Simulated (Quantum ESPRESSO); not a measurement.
# Monolayer MgAl2S4: surface electronic structure, part 2 of 7

Wanted: the bands by layer, the work function or ionisation potential, and valence spectra of monolayer MgAl2S4.

Quantum ESPRESSO 7.5; DFT, PBEsol, plane waves, ultrasoft GBRV pseudopotentials, scalar-relativistic.

So far, gap on the k-mesh (eV): step 2 (the crystal that the slab is cut from) 1.89.

## 3. Relaxation

System of this step: MgAl2S4. The cell holds 7 atoms: 4 S, 2 Al and 1 Mg. Cell: a = 3.715 Å, b = 3.715 Å, c = 24.038 Å, α = 90.0°, β = 90.0°, γ = 120.0°. It derives from MgAl2S4. How the cell was made: sheets cut from a layered crystal; 1 sheet. Regions: L1, 1 atom (1 S); L2, 1 atom (1 Al); L3, 1 atom (1 S); mid, 1 atom (1 Mg); rest, 3 atoms (2 S and 1 Al). Vacuum lies along c.

Levels and vacuum steps follow bond lengths, so the atoms are relaxed first. A dispersion term is on.

File relax.in:

```
&control
  calculation = 'vc-relax'
  prefix = 'pes'
  outdir = './tmp'
  pseudo_dir = './pp'
  tprnfor = .true.
  nstep = 45
  forc_conv_thr = 0.00117
/
&system
  ibrav = 0
  nat = 7
  ntyp = 3
  ecutwfc = 40.0
  ecutrho = 200.0
  occupations = 'smearing'
  nbnd = 28
  smearing = 'fd'
  degauss = 0.00147
  vdw_corr = 'dft-d3'
  dftd3_version = 4
/
&electrons
  conv_thr = 7e-09
  mixing_beta = 0.3
  electron_maxstep = 120
  mixing_mode = 'local-TF'
/
&ions
/
&cell
  cell_dofree = '2Dxy'
/
ATOMIC_SPECIES
S 32.0600 s_pbesol_v1.4.uspp.F.UPF
Al 26.9815 al_pbesol_v1.uspp.F.UPF
Mg 24.3050 mg_pbesol_v1.4.uspp.F.UPF
CELL_PARAMETERS angstrom
 3.715231860 0.000000000 0.000000000
 -1.857615930 3.217485172 0.000000000
 0.000000000 0.000000000 24.038372245
ATOMIC_POSITIONS crystal
S 0.666666667 0.333333333 0.687998841
Al 0.333333333 0.666666667 0.647743261
S 0.333333333 0.666666667 0.557456132
Mg 0.666666667 0.333333333 0.500000000
S 0.000000000 0.000000000 0.442543868
Al 0.000000000 0.000000000 0.352256739
S 0.666666667 0.333333333 0.312001159
K_POINTS automatic
6 6 1 0 0 0
```

On the command line:

```sh
$ OMP_NUM_THREADS=1 mpirun -n 8 pw.x -nk 4 -in relax.in > relax.out
```

The program printed:

```text
[banner, memory and clock lines left out]
Program PWSCF v.7.5 starts

          URL

     Message from routine setup:
     using ibrav=0 with symmetry is DISCOURAGED, use correct ibrav instead

     bravais-lattice index     =            0
     lattice parameter (alat)  =       7.0208  a.u.
     unit-cell volume          =    1939.1175 (a.u.)^3
     number of atoms/cell      =            7
     number of atomic types    =            3
     number of electrons       =        40.00
     number of Kohn-Sham states=           28
     kinetic-energy cutoff     =      40.0000  Ry
     charge density cutoff     =     200.0000  Ry
     scf convergence threshold =      7.0E-09
     mixing beta               =       0.3000
     number of iterations used =            8  local-TF  mixing
     energy convergence thresh.=      1.0E-04
     force convergence thresh. =      1.2E-03
     press convergence thresh. =      5.0E-01
     Exchange-correlation= SLA  PW   PSX  PSC
                           (   1   4  10   8   0   0   0)
     nstep                     =           45

     celldm(1)=   7.020771  celldm(2)=   0.000000  celldm(3)=   0.000000
     celldm(4)=   0.000000  celldm(5)=   0.000000  celldm(6)=   0.000000

     crystal axes: (cart. coord. in units of alat)
               a(1) = (   1.000000   0.000000   0.000000 )
               a(2) = (  -0.500000   0.866025   0.000000 )
               a(3) = (   0.000000   0.000000   6.470221 )

     reciprocal axes: (cart. coord. in units 2 pi/alat)
               b(1) = (  1.000000  0.577350 -0.000000 )
               b(2) = (  0.000000  1.154701  0.000000 )
               b(3) = (  0.000000 -0.000000  0.154554 )

     PseudoPot. # 1 for S  read from file:
     ./pp/s_pbesol_v1.4.uspp.F.UPF
     Pseudo is Ultrasoft + core correction, Zval =  6.0
     Generated by new atomic code, or converted to UPF format
     Using radial grid of  907 points,  6 beta functions with:
                l(1) =   0
                l(2) =   0
                l(3) =   1
                l(4) =   1
                l(5) =   2
                l(6) =   2
     Q(r) pseudized with  8 coefficients,  rinner =    1.300   1.300   1.300
                                                       1.300   1.300

     PseudoPot. # 2 for Al read from file:
     ./pp/al_pbesol_v1.uspp.F.UPF
     Pseudo is Ultrasoft + core correction, Zval =  3.0
     Generated by new atomic code, or converted to UPF format
     Using radial grid of  893 points,  3 beta functions with:
                l(1) =   0
                l(2) =   1
                l(3) =   2
     Q(r) pseudized with  8 coefficients,  rinner =    0.900   0.900   0.900
                                                       0.900   0.900

     PseudoPot. # 3 for Mg read from file:
     ./pp/mg_pbesol_v1.4.uspp.F.UPF
     Pseudo is Ultrasoft, Zval = 10.0
     Generated by new atomic code, or converted to UPF format
     Using radial grid of  821 points,  7 beta functions with:
                l(1) =   0
                l(2) =   0
                l(3) =   0
                l(4) =   1
                l(5) =   1
                l(6) =   2
                l(7) =   2
     Q(r) pseudized with  8 coefficients,  rinner =    1.200   1.200   1.200
                                                       1.200   1.200

     atomic species   valence    mass     pseudopotential
     S                 6.00    32.06000     S ( 1.00)
     Al                3.00    26.98150     Al( 1.00)
     Mg               10.00    24.30500     Mg( 1.00)

     12 Sym. Ops., with inversion, found ( 6 have fractional translation)

   Cartesian axes

     site n.     atom                  positions (alat units)
         1        S      tau(   1) = (   0.5000000   0.2886751   4.4515047  )
         2        Al     tau(   2) = (  -0.0000000   0.5773503   4.1910422  )
         3        S      tau(   3) = (  -0.0000000   0.5773503   3.6068645  )
         4        Mg     tau(   4) = (   0.5000000   0.2886751   3.2351106  )
         5        S      tau(   5) = (   0.0000000   0.0000000   2.8633568  )
         6        Al     tau(   6) = (   0.0000000   0.0000000   2.2791790  )
         7        S      tau(   7) = (   0.5000000   0.2886751   2.0187165  )

     DFT-D3 Dispersion Correction (3-body terms):
       Reference C6 values for interpolation:

         atom   Coordination number   C6
         Mg         0.000          1366.75
         Mg         0.963           902.54
         Mg         1.950           351.12
         Al         0.000          1081.08
         Al         0.965           875.51
         Al         1.931           513.50
         Al         2.915           307.19
         S          0.000           268.01
         S          0.995           261.99
         S          1.990           251.62

       Values used:

         atom   Coordination number  R0_AB[au]  C6      C8
         S          3.052            3.128    251.62  12327.26
         Al         4.307            3.789    307.19  29441.30
         S          4.104            3.128    251.62  12327.25
         Mg         6.887            3.292    351.12  31436.69
         S          4.104            3.128    251.62  12327.25
         Al         4.307            3.789    307.19  29441.30
         S          3.052            3.128    251.62  12327.26

         Molecular C6 ( Ry / a.u.^6 ) =     13604.05

     number of k points=     7  Fermi-Dirac smearing, width (Ry)=  0.0015
                       cart. coord. in units 2pi/alat
        k(    1) = (   0.0000000   0.0000000   0.0000000), wk =   0.0555556
        k(    2) = (   0.0000000   0.1924501   0.0000000), wk =   0.3333333
        k(    3) = (   0.0000000   0.3849002   0.0000000), wk =   0.3333333
        k(    4) = (   0.0000000  -0.5773503   0.0000000), wk =   0.1666667
        k(    5) = (   0.1666667   0.2886751   0.0000000), wk =   0.3333333
        k(    6) = (   0.1666667   0.4811252   0.0000000), wk =   0.6666667
        k(    7) = (   0.3333333   0.5773503   0.0000000), wk =   0.1111111

     Dense  grid:    92557 G-vectors     FFT dimensions: (  36,  36, 216)

     Smooth grid:    66249 G-vectors     FFT dimensions: (  30,  30, 192)

     Initial potential from superposition of free atoms

     starting charge      39.6949, renormalised to      40.0000

     negative rho (up, down):  3.172E-04 0.000E+00
     Starting wfcs are   29 randomized atomic wfcs

     per-process dynamical memory:    62.4 Mb

     Self-consistent Calculation

     iteration #  1     ecut=    40.00 Ry     beta= 0.30
     Davidson diagonalization with overlap
[...]
atom   Coordination number   C6
         Mg         0.000          1366.75
         Mg         0.963           902.54
         Mg         1.950           351.12
         Al         0.000          1081.08
         Al         0.965           875.51
         Al         1.931           513.50
         Al         2.915           307.19
         S          0.000           268.01
         S          0.995           261.99
         S          1.990           251.62

       Values used:

         atom   Coordination number  R0_AB[au]  C6      C8
         S          3.099            3.128    251.62  12327.26
         Al         4.428            3.789    307.19  29441.29
         S          4.194            3.128    251.62  12327.25
         Mg         7.259            3.292    351.12  31436.69
         S          4.194            3.128    251.62  12327.25
         Al         4.428            3.789    307.19  29441.29
         S          3.099            3.128    251.62  12327.26

         Molecular C6 ( Ry / a.u.^6 ) =     13604.05

     number of k points=     7  Fermi-Dirac smearing, width (Ry)=  0.0015
                       cart. coord. in units 2pi/alat
        k(    1) = (   0.0000000   0.0000000   0.0000000), wk =   0.0555556
        k(    2) = (   0.0000000   0.1963713   0.0000000), wk =   0.3333333
        k(    3) = (   0.0000000   0.3927426   0.0000000), wk =   0.3333333
        k(    4) = (  -0.0000000  -0.5891139   0.0000000), wk =   0.1666667
        k(    5) = (   0.1700625   0.2945569   0.0000000), wk =   0.3333333
        k(    6) = (   0.1700625   0.4909282   0.0000000), wk =   0.6666667
        k(    7) = (   0.3401250   0.5891139   0.0000000), wk =   0.1111111

     Dense  grid:    89053 G-vectors     FFT dimensions: (  36,  36, 216)

     Smooth grid:    63669 G-vectors     FFT dimensions: (  27,  27, 192)

     Initial potential from superposition of free atoms

     starting charge      39.6949, renormalised to      40.0000

[...]
Starting wfcs are   29 randomized atomic wfcs

     per-process dynamical memory:    84.3 Mb

     Self-consistent Calculation

[...]
c_bands:  4 eigenvalues not converged
[...]
total energy              =    -235.19262761 Ry
[...]
iteration # 15     ecut=    40.00 Ry     beta= 0.30
     Davidson diagonalization with overlap
     ethr =  9.53E-09,  avg # of iterations =  4.4

[...]
total energy              =    -235.19262890 Ry
     estimated scf accuracy    <       0.00000025 Ry

     iteration # 16     ecut=    40.00 Ry     beta= 0.30
     Davidson diagonalization with overlap
     ethr =  6.23E-10,  avg # of iterations =  2.0

[...]
total energy              =    -235.19262934 Ry
     estimated scf accuracy    <       0.00000005 Ry

     iteration # 17     ecut=    40.00 Ry     beta= 0.30
     Davidson diagonalization with overlap
     ethr =  1.24E-10,  avg # of iterations =  2.4

     negative rho (up, down):  1.387E-04 0.000E+00

     total energy              =    -235.19262941 Ry
     estimated scf accuracy    <       0.00000003 Ry

     iteration # 18     ecut=    40.00 Ry     beta= 0.30
     Davidson diagonalization with overlap
     ethr =  6.73E-11,  avg # of iterations =  2.3

     negative rho (up, down):  1.518E-04 0.000E+00

     total energy              =    -235.19262941 Ry
     estimated scf accuracy    <       0.00000002 Ry

     iteration # 19     ecut=    40.00 Ry     beta= 0.30
     Davidson diagonalization with overlap
     ethr =  4.00E-11,  avg # of iterations =  1.4

     negative rho (up, down):  1.517E-04 0.000E+00

     total energy              =    -235.19262942 Ry
     estimated scf accuracy    <          1.9E-09 Ry

     iteration # 20     ecut=    40.00 Ry     beta= 0.30
     Davidson diagonalization with overlap
     ethr =  4.70E-12,  avg # of iterations =  3.7

     negative rho (up, down):  1.520E-04 0.000E+00

     total energy              =    -235.19262942 Ry
     estimated scf accuracy    <          4.8E-10 Ry

     iteration # 21     ecut=    40.00 Ry     beta= 0.30
     Davidson diagonalization with overlap
     ethr =  1.21E-12,  avg # of iterations =  2.7

     negative rho (up, down):  1.546E-04 0.000E+00

     total energy              =    -235.19262942 Ry
     estimated scf accuracy    <          2.3E-10 Ry

     iteration # 22     ecut=    40.00 Ry     beta= 0.30
     Davidson diagonalization with overlap
     ethr =  5.79E-13,  avg # of iterations =  2.0

     negative rho (up, down):  1.549E-04 0.000E+00

     End of self-consistent calculation

          k = 0.0000 0.0000 0.0000 (  7867 PWs)   bands (ev):

[...]
4.9712   4.9712   4.9991   5.1490

          k = 0.0000 0.1964 0.0000 (  7912 PWs)   bands (ev):

[...]
5.2534   5.3039   5.6198   5.6467

          k = 0.0000 0.3927 0.0000 (  7974 PWs)   bands (ev):

[...]
5.2727   5.5919   5.9758   6.1803

          k =-0.0000-0.5891 0.0000 (  7986 PWs)   bands (ev):

[...]
5.1144   5.4100   5.8297   6.0778

          k = 0.1701 0.2946 0.0000 (  7949 PWs)   bands (ev):

[...]
-5.5977  -5.2171  -4.2535  -3.8354  -3.4509  -3.3634  -3.0453  -2.1630
    -1.7973  -1.7365  -0.9669  -0.5878   3.8265   3.9110   4.2546   4.4508
     4.7484   5.1084   5.8888   5.9522

          k = 0.1701 0.4909 0.0000 (  7972 PWs)   bands (ev):

   -73.8798 -40.8593 -40.8560 -40.8284 -12.8638 -12.8610 -11.6743 -11.3919
    -6.2819  -6.2209  -4.3980  -4.1483  -3.9489  -3.7678  -3.4527  -2.5919
    -2.2060  -2.0220  -1.5603  -1.0103   3.0659   3.4334   4.0006   4.1565
     5.1197   5.4491   5.8075   6.3129

          k = 0.3401 0.5891 0.0000 (  7971 PWs)   bands (ev):

   -73.8798 -40.8581 -40.8581 -40.8282 -12.6744 -12.6743 -11.4430 -11.4430
    -6.1463  -6.1463  -5.0745  -5.0745  -3.7660  -3.5487  -3.5487  -3.1192
    -2.3132  -1.9294  -1.9294  -1.6074   3.4686   3.4686   4.6413   4.6413
     4.7673   6.5427   6.6143   7.0179

     the Fermi energy is     0.8665 ev

!    total energy              =    -235.19262943 Ry
     estimated scf accuracy    <          4.8E-11 Ry
     smearing contrib. (-TS)   =       0.00000000 Ry
     internal energy E=F+TS    =    -235.19262943 Ry

     The total energy is F=E-TS. E is the sum of the following terms:
     one-electron contribution =   -1346.42818235 Ry
     hartree contribution      =     677.96592220 Ry
     xc contribution           =     -58.82662855 Ry
     ewald contribution        =     492.20125489 Ry
     DFT-D3 Dispersion         =      -0.10499562 Ry

     convergence has been achieved in  22 iterations

     negative rho (up, down):  1.549E-04 0.000E+00

     Forces acting on atoms (cartesian axes, Ry/au):

     atom    1 type  1   force =     0.00000000    0.00000000   -0.00011666
     atom    2 type  2   force =     0.00000000    0.00000000   -0.00034878
     atom    3 type  1   force =    -0.00000000   -0.00000000   -0.00078350
     atom    4 type  3   force =     0.00000000    0.00000000    0.00000000
     atom    5 type  1   force =     0.00000000    0.00000000    0.00078350
     atom    6 type  2   force =     0.00000000    0.00000000    0.00034878
     atom    7 type  1   force =     0.00000000    0.00000000    0.00011666

     Total force =     0.001224     Total SCF correction =     0.000015

     Computing stress (Cartesian axis) and pressure

     negative rho (up, down):  1.549E-04 0.000E+00
          total   stress  (Ry/bohr**3)                   (kbar)     P=       -0.05
   0.00000264   0.00000000   0.00000000            0.39        0.00        0.00
   0.00000000   0.00000264   0.00000000            0.00        0.39        0.00
   0.00000000   0.00000000  -0.00000639            0.00        0.00       -0.94

     XML data file, charge density, pseudopotentials, collected wavefunctions

                                        0.00s GPU  (    1149 calls)
```

The job ended after 3.6 min (8 MPI ranks of Arm Neoverse N1, shared host; 29 min of CPU time).

The steps of the relaxation:

```tsv
step	energy less that of the first step (eV)	largest force (eV/Å)	volume (Å³)
1	0.0000	0.1536	287.35
2	-0.0175	0.1305	285.69
3	-0.0337	0.1451	283.88
4	-0.0521	0.1330	281.17
5	-0.0657	0.0817	277.14
6	-0.0666	0.0467	276.07
7	-0.0669	0.0374	275.94
8	-0.0671	0.0202	275.99
9	-0.0668	0.0201	275.99
```

```tsv
cell as run	before	after	change
a (Å)	3.715	3.641	-2.0 %
b (Å)	3.715	3.641	-2.0 %
```

The atoms that moved most (Å, along periodic axes as changes of fractional coordinates times the final cell, across vacuum about the mean position):

```tsv
atom	dx	dy	dz	length
Al2	0.000	0.000	-0.030	0.030
Al6	0.000	0.000	0.030	0.030
S3	0.000	0.000	-0.013	0.013
S5	0.000	0.000	0.013	0.013
S7	0.000	0.000	0.013	0.013
S1	0.000	0.000	-0.013	0.013
```

Numbers from this step:

- free energy: -3199.9587 eV
- Fermi energy: 0.8665 eV
- pressure: -0.005 GPa
- gap on the k-mesh: 1.970 eV

The relaxation ends with a largest force of 0.020 eV/Å.

(Part 2 of 7 ends here.)

[Logs are printed without paths, hosts, clocks, repeated set-up lines and the standing remarks that a program may print on its own settings, such as how far it seeks lower states.]

[Hosts, paths, dates, database ids (printed as entryN), source tags and the programs' standing remarks are cut or masked in the printed files.]

[Maps of the electrostatic potential energy from the unnamed code leave out the sawtooth potential of an applied field or a dipole correction, so their vacuum need not be flat; work functions include it.]
